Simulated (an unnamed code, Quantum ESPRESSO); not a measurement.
# GaN (Fm-3m): what a setting does to the phonons, part 4 of 4

Which settings are enough for the phonons of GaN (Fm-3m)?

Quantum ESPRESSO 7.5; DFT LDA, scalar-relativistic, plane waves, GBRV ultrasoft pseudopotentials.

So far. Step 27 (Zone-centre response, cutoff 36 Ry): The highest optical mode lies at 260.6 cm⁻¹, -2.0 from the run before. Step 28 (Linear response at Γ, cutoff 45 Ry): The highest optical mode lies at 261.4 cm⁻¹, +0.8 from the run before. The relaxed cell has a = 4.184 Å (conventional setting).

### 30. Zone-centre response, cutoff 56 Ry

It starts from a fresh copy of the ground state of step 29.

ph.in

```
phonons
 &inputph
    prefix='x',
    outdir='./tmp',
    fildyn='s.dyn',
    tr2_ph=1.0d-18,
    alpha_mix(1)=0.4,
    nmix_ph=8,
 /
0.000000000 0.000000000 0.000000000
```

Run with:

```bash
> OMP_NUM_THREADS=1 mpirun -n 4 ph.x -nk 4 -in ph.in > ph.out
```

What it wrote:

```text
[banners, grids, parts of the stress and lines that vanish by symmetry left out]
[banner, memory and clock lines left out]
Program PHONON v.7.5

[...]
Exchange-correlation= PZ
                           (   1   1   0   0   0   0   0)
[...]
kinetic-energy cut-off    =      56.0000  Ry
     charge density cut-off    =     336.0000  Ry
     convergence threshold     =      1.0E-18
[...]
Exchange-correlation= PZ
                           (   1   1   0   0   0   0   0)
[...]
q = (   0.0000000   0.0000000   0.0000000 )
     49 Sym.Ops. (with q -> -q+G )
     G cutoff =  265.9668  (  12891 G-vectors)     FFT grid: ( 36, 36, 36)
     G cutoff =  177.3112  (   6879 G-vectors)  smooth grid: ( 27, 27, 27)
     number of k points=    72  Gaussian smearing, width (Ry)=  0.0020
[...]
Mode symmetry, O_h (m-3m)  point group:
[...]
Representation #   1 modes #   1   2   3
[...]
End of self-consistent calculation
     Convergence has been achieved
     Representation #   2 modes #   4   5   6
[...]
End of self-consistent calculation
     Convergence has been achieved
[...]
q = (    0.000000000   0.000000000   0.000000000 )
[...]
freq (    1) =      -0.267236 [THz] =      -8.914036 [cm-1]
     freq (    2) =      -0.267236 [THz] =      -8.914036 [cm-1]
     freq (    3) =      -0.267236 [THz] =      -8.914036 [cm-1]
     freq (    4) =       7.831780 [THz] =     261.240062 [cm-1]
     freq (    5) =       7.831780 [THz] =     261.240062 [cm-1]
     freq (    6) =       7.831780 [THz] =     261.240062 [cm-1]
[...]
Mode symmetry, O_h (m-3m)  point group:
     freq (   1-   3) =         -8.9  [cm-1]   --> T_1u G_15  G_4- I
     freq (   4-   6) =        261.2  [cm-1]   --> T_1u G_15  G_4- I
```

The highest optical mode lies at 261.2 cm⁻¹, -0.1 from the run before.

### 31. The series together: ecutwfc

No sum rule. Series, by row:

| ecutwfc (Ry) | mode 1 (cm⁻¹) | mode 2 (cm⁻¹) | mode 3 (cm⁻¹) | mode 4 (cm⁻¹) | mode 5 (cm⁻¹) | mode 6 (cm⁻¹) | pressure (GPa) |
| --- | --- | --- | --- | --- | --- | --- | --- |
| 16 | -3.42 | -3.42 | -3.42 | 451.5 | 451.5 | 451.5 | -1658 |
| 22 | 8.46 | 8.46 | 8.46 | 212.9 | 212.9 | 212.9 | -250.4 |
| 29 | -3.28 | -3.28 | -3.28 | 262.6 | 262.6 | 262.6 | -18.98 |
| 36 | -11.38 | -11.38 | -11.38 | 260.6 | 260.6 | 260.6 | -0.01 |
| 45 | -10.07 | -10.07 | -10.07 | 261.4 | 261.4 | 261.4 | -0.2 |
| 56 | -8.91 | -8.91 | -8.91 | 261.2 | 261.2 | 261.2 | 0.63 |

Shifts of the modes along the series. The frequency less that of the tightest run, optical mode 1 by ecutwfc:

| ecutwfc (Ry) | frequency less that of the tightest run, optical mode 1 (cm⁻¹) |
| --- | --- |
| 16.0 | 190 |
| 22.0 | -48.4 |
| 29.0 | 1.35 |
| 36.0 | -0.67 |
| 45.0 | 0.11 |
| 56.0 | 0 |

The loosest runs are far off; in its optical modes the run next to the reference lies 0.11 cm⁻¹ from it.

### 32. Cross-check with the unnamed code

The same cell goes through another code, with its own cutoff. The potentials differ. Its k mesh is centred on Γ.

This step: DFT LDA, scalar-relativistic, plane waves, PseudoDojo norm-conserving pseudopotentials (unnamed code).

input.yaml

```yaml
crystal:
  lattice:
    - [-2.091751626, 0.0, 2.091751626]
    - [0.0, 2.091751626, 2.091751626]
    - [-2.091751626, 2.091751626, 0.0]
  atoms:
    - { symbol: Ga, position: [0.0, 0.0, 0.0] }
    - { symbol: "N", position: [0.5, 0.5, 0.5] }
kpoints:
  mp_grid: { grid: [12, 12, 12] }
hamiltonian:
  xc: lda
  pseudopotentials: { kind: nc, accuracy: standard }
scf:
  occupations: { method: fixed }
output:
  eigenvalues: true
phonons:
  method: dfpt
```

Run with:

```bash
> dft run input.yaml --threads 4 --pin off --max-ram 8192MiB --backend cpu --events-out ev --progress --plain --runs-dir out
```

What it wrote:

```text
Engine: dft, aarch64-unknown-linux-gnu
Pseudopotentials: kind: nc
Pseudopotential: Ga, nc, valence charge 13, recommended cutoff 1088.45545 eV (normal), Ga.nc.paw (PseudoDojo's, or run here from an input of PseudoDojo's; its table is named by hamiltonian.pseudopotentials.accuracy)
Pseudopotential: N, nc, valence charge 5, recommended cutoff 1142.878222 eV (normal), N.nc.paw (PseudoDojo's, or run here from an input of PseudoDojo's; its table is named by hamiltonian.pseudopotentials.accuracy)
Functional definition: SPW92
  exchange = slater_x
  correlation = pw_c
Crystal: 2 atoms, lattice volume = 18.305 Å³
Basis set: ecut = 1142.878222 eV, 1639 PW (Γ), exchange–correlation on 72×72×72 points (8 copies of the dense FFT grid, shifted against one another)
Bands: 13, of which v1, the nominal top of the filled ones, is band 9 counted from 1 (8 counted from 0)
Symmetry: 48 space group operations
k-points: 163 of 1728 (irreducible under 8 space group operations, time reversal used)
Non-local potential: Ga, projectors of the file, l = 0: 2, l = 1: 2, l = 2: 2
Non-local potential: N, projectors of the file, l = 0: 2, l = 1: 2
Initial density: superposition of atomic densities (chi_scale 0.1, normalization cell, long waves kept (reshape's long-wave potential 0.00 eV rms))
Initial wavefunctions: pseudopotential atomic-orbital guess
Functional: x = slater, c = lda
SCF iter   1: F=—  HF=-2360.815002 eV  |F-HF|=—  |Δ(HF+E_count)|=         —  Δρ=9.19e-2  dr2=1.50e0  ethr=3.10e-3  ⟨swp⟩=4.7  Hψ=10244  notcnv=0  defer=287
preconditioner: auto → none  [insulator: Δε(μ)=1.754 eV  Ē_g=19.552 eV  n_scr=8 (ndim 8)  ℏωp=36.8 eV  f_vac=0.000  ε∞_Penn≈4.5]
SCF iter   2: F=—  HF=-2360.451243 eV  |F-HF|=—  |Δ(HF+E_count)|=   3.64e-1  Δρ=4.89e-2  dr2=2.47e-1  ethr=3.10e-3  ⟨swp⟩=2.1  Hψ=4366  notcnv=0  defer=244
SCF iter   3: F=—  HF=-2360.383859 eV  |F-HF|=—  |Δ(HF+E_count)|=   6.74e-2  Δρ=1.59e-2  dr2=1.89e-2  ethr=1.37e-3  ⟨swp⟩=2.1  Hψ=3070  notcnv=0  defer=319
SCF iter   4: F=—  HF=-2360.380270 eV  |F-HF|=—  |Δ(HF+E_count)|=   3.59e-3  Δρ=2.30e-3  dr2=3.32e-4  ethr=1.05e-4  ⟨swp⟩=2.0  Hψ=2601  notcnv=0  defer=320
SCF iter   5: F=—  HF=-2360.380248 eV  |F-HF|=—  |Δ(HF+E_count)|=   2.17e-5  Δρ=2.43e-4  dr2=2.41e-6  ethr=1.84e-6  ⟨swp⟩=2.5  Hψ=3445  notcnv=0  defer=318
SCF iter   6: F=—  HF=-2360.380251 eV  |F-HF|=—  |Δ(HF+E_count)|=   3.12e-6  Δρ=6.73e-5  dr2=3.14e-7  ethr=1.34e-8  ⟨swp⟩=2.1  Hψ=3448  notcnv=0  defer=41
SCF iter   7: F=—  HF=-2360.380249 eV  |F-HF|=—  |Δ(HF+E_count)|=   2.40e-6  Δρ=9.91e-6  dr2=7.18e-9  ethr=1.75e-9  ⟨swp⟩=2.7  Hψ=3712  notcnv=0
SCF iter   8: F=-2360.380249 eV  HF=-2360.380249 eV  |F-HF|=4.00e-11  |Δ(HF+E_count)|=   2.34e-9  Δρ=9.40e-7  dr2=5.84e-11  ethr=1.00e-12  ⟨swp⟩=6.3  Hψ=14351  notcnv=0
SCF 1 converged in 8 iterations: F = -2360.380249 eV  dr2 = 5.84e-11
DFPT response loops at Γ: preconditioner auto → none (the input reference at scf.mixing.eps_inf says where Resta's filter doesn't serve); β = 0.50; Broyden in place of MSR1
SCF converged after 8 iterations
Free energy (F): -2360.380249 eV
Harris-Foulkes:  -2360.380249 eV  (|F-HF|=4.00e-11)
Internal energy: -2360.380249 eV  (E = F + TS)
E sigma→0 (E₀):  -2360.380249 eV
Fermi energy:    14.577190 eV
--- Per-component energies (eV) ---
  E_band       = 70.223107
  E_kinetic    = 1911.716925
  E_local      = -1248.644373  (includes V_loc(G=0)·N_el)
  E_nonlocal   = -1075.171886
  E_hartree    = 471.770508
  E_xc         = -645.475882
  E_vxc        = -461.218418  (∫ρ·V_xc dr)
  E_ewald      = -1774.575541
  E_smearing   = -0.000000  (= −TS)
  E_closure    = 0.000000  (closes the sum)
  Σ components = -2360.380249   (vs F -2360.380249, Δ=0.00e0)
--- Band table (eV; the first three rows and the last of 163) ---
  k-point 0: bands = [... 5 lower, 0.4506, 14.0194, 14.0194, 14.0194, 17.2283, 29.3705, 29.3705, 29.3705]
  k-point 1: bands = [... 5 lower, 0.4398, 13.1797, 14.0367, 14.0367, 17.9013, 27.3756, 28.8269, 28.8269]
  k-point 2: bands = [... 5 lower, 0.4356, 11.5417, 14.0890, 14.0890, 18.9880, 25.4505, 27.4091, 27.4091]
  k-point 162: bands = [... 5 lower, 3.7124, 7.1664, 11.3904, 11.3904, 15.1734, 22.3999, 26.6498, 29.2279]
--- Phonons (Γ-DFPT): 2 representative perturbations + reference, on 163 of 1728 k-points (Σ response iterations 6) ---
  k mesh reduced under 8 symmetry operations, with k and −k counted as one. Each operation leaves every solved perturbation unchanged. A smaller set is not used because it would not reduce the number of displacements times k-points to solve
  ASR residual: 8.112e-4 → 0.000e0 eV/Å²; symmetrization residual: 1.683e-6 eV/Å²
  ASR residual per site (eV/Å²): 8.11e-4 7.85e-4
  Γ frequencies (cm⁻¹): 0.00 0.00 0.00 245.07 245.07 245.07
  non-analytic LO–TO correction: not included (Born effective charges unavailable; polar crystals: no LO–TO splitting at Γ)
```

It took 12 s on 4 threads; peak memory 0.63 GiB; 41 s of CPU time.

This step gave:

| Property | Result |
| --- | --- |
| gap on the k-mesh | 0.5963 eV |
| sum-rule residual before enforcement | 8.11e-4 eV/Å² |
| highest optical zone-centre mode (no LO-TO term) | 245.1 cm⁻¹ |
| lowest optical zone-centre mode | 245.1 cm⁻¹ |

### 33. The two compared: QE GBRV and the unnamed code, PseudoDojo

Numbers from this step:

* root-mean-square difference: 16.4 cm⁻¹
* largest difference: 16.4 cm⁻¹

Optical modes, paired by symmetry label. Frequencies side by side, by row:

| q (reciprocal lattice) | mode | QE GBRV (cm⁻¹) | unnamed code, PseudoDojo (cm⁻¹) |
| --- | --- | --- | --- |
| 0 0 0 | 4 | 261.5 | 245.1 |
| 0 0 0 | 5 | 261.5 | 245.1 |
| 0 0 0 | 6 | 261.5 | 245.1 |

At the zone centre the largest difference (acoustic modes at Γ apart) is 6 % of the highest mode.

### 34. Outcome

```json
{
 "space group after relaxation": "Fm-3m",
 "volume per atom": "9.15 Å³",
 "gap on the k-mesh": "0.573 eV",
 "highest optical zone-centre mode (no LO-TO term)": "261.5 cm⁻¹",
 "imaginary optical modes at the zone centre (no q mesh in this session)": "none",
 "shift between the two narrowest values of degauss": "0 cm⁻¹",
 "shift between the two tightest values of ecutwfc": "0.11 cm⁻¹",
 "largest difference from the unnamed code, PseudoDojo": "16.4 cm⁻¹"
}
```

The step to the tightest ecutwfc moves no mode (acoustic ones at Γ apart) by more than 0.15 cm⁻¹, and from ecutwfc 36 Ry on these modes hold within 1 cm⁻¹ of the tightest run. Over the series in ecutwfc the highest listed mode runs from 212.9 to 451.5 cm⁻¹. The narrowest two smearings differ by 0.0 cm⁻¹ on this fixed k mesh; smearing and mesh have to be converged together. Over the series in degauss the highest listed mode runs from 261.4 to 265.5 cm⁻¹. At the LDA level the optical modes of GaN (Fm-3m) at the zone centre lie at 262 cm⁻¹. A gap of 0.57 eV stands on the final mesh although smearing was kept, so ε∞, Born charges and the LO-TO term are missing. QE GBRV and the unnamed code, PseudoDojo differ by 16.4 cm⁻¹ in the root mean square and by 16.4 cm⁻¹ at most, 6.3 % of the highest mode compared (acoustic modes at Γ left out); the two use different potentials, and the cell was not relaxed for the second set. These are harmonic frequencies at zero temperature: anharmonic shifts and linewidths and thermal expansion are left out. The LDA runs differ in the fit of the correlation energy, Perdew-Zunger in some and Perdew-Wang in others. The structure comes from a database and need not be the phase that is stable at ambient conditions.

[Host names and launcher messages were left out of these logs when they were recorded.]

[Logs are printed without paths, hosts, clocks, repeated set-up lines and the standing remarks that a program may print on its own settings, such as how far it seeks lower states.]

[Hosts, paths, dates, database ids (printed as entryN), source tags and the programs' standing remarks are cut or masked in the printed files.]
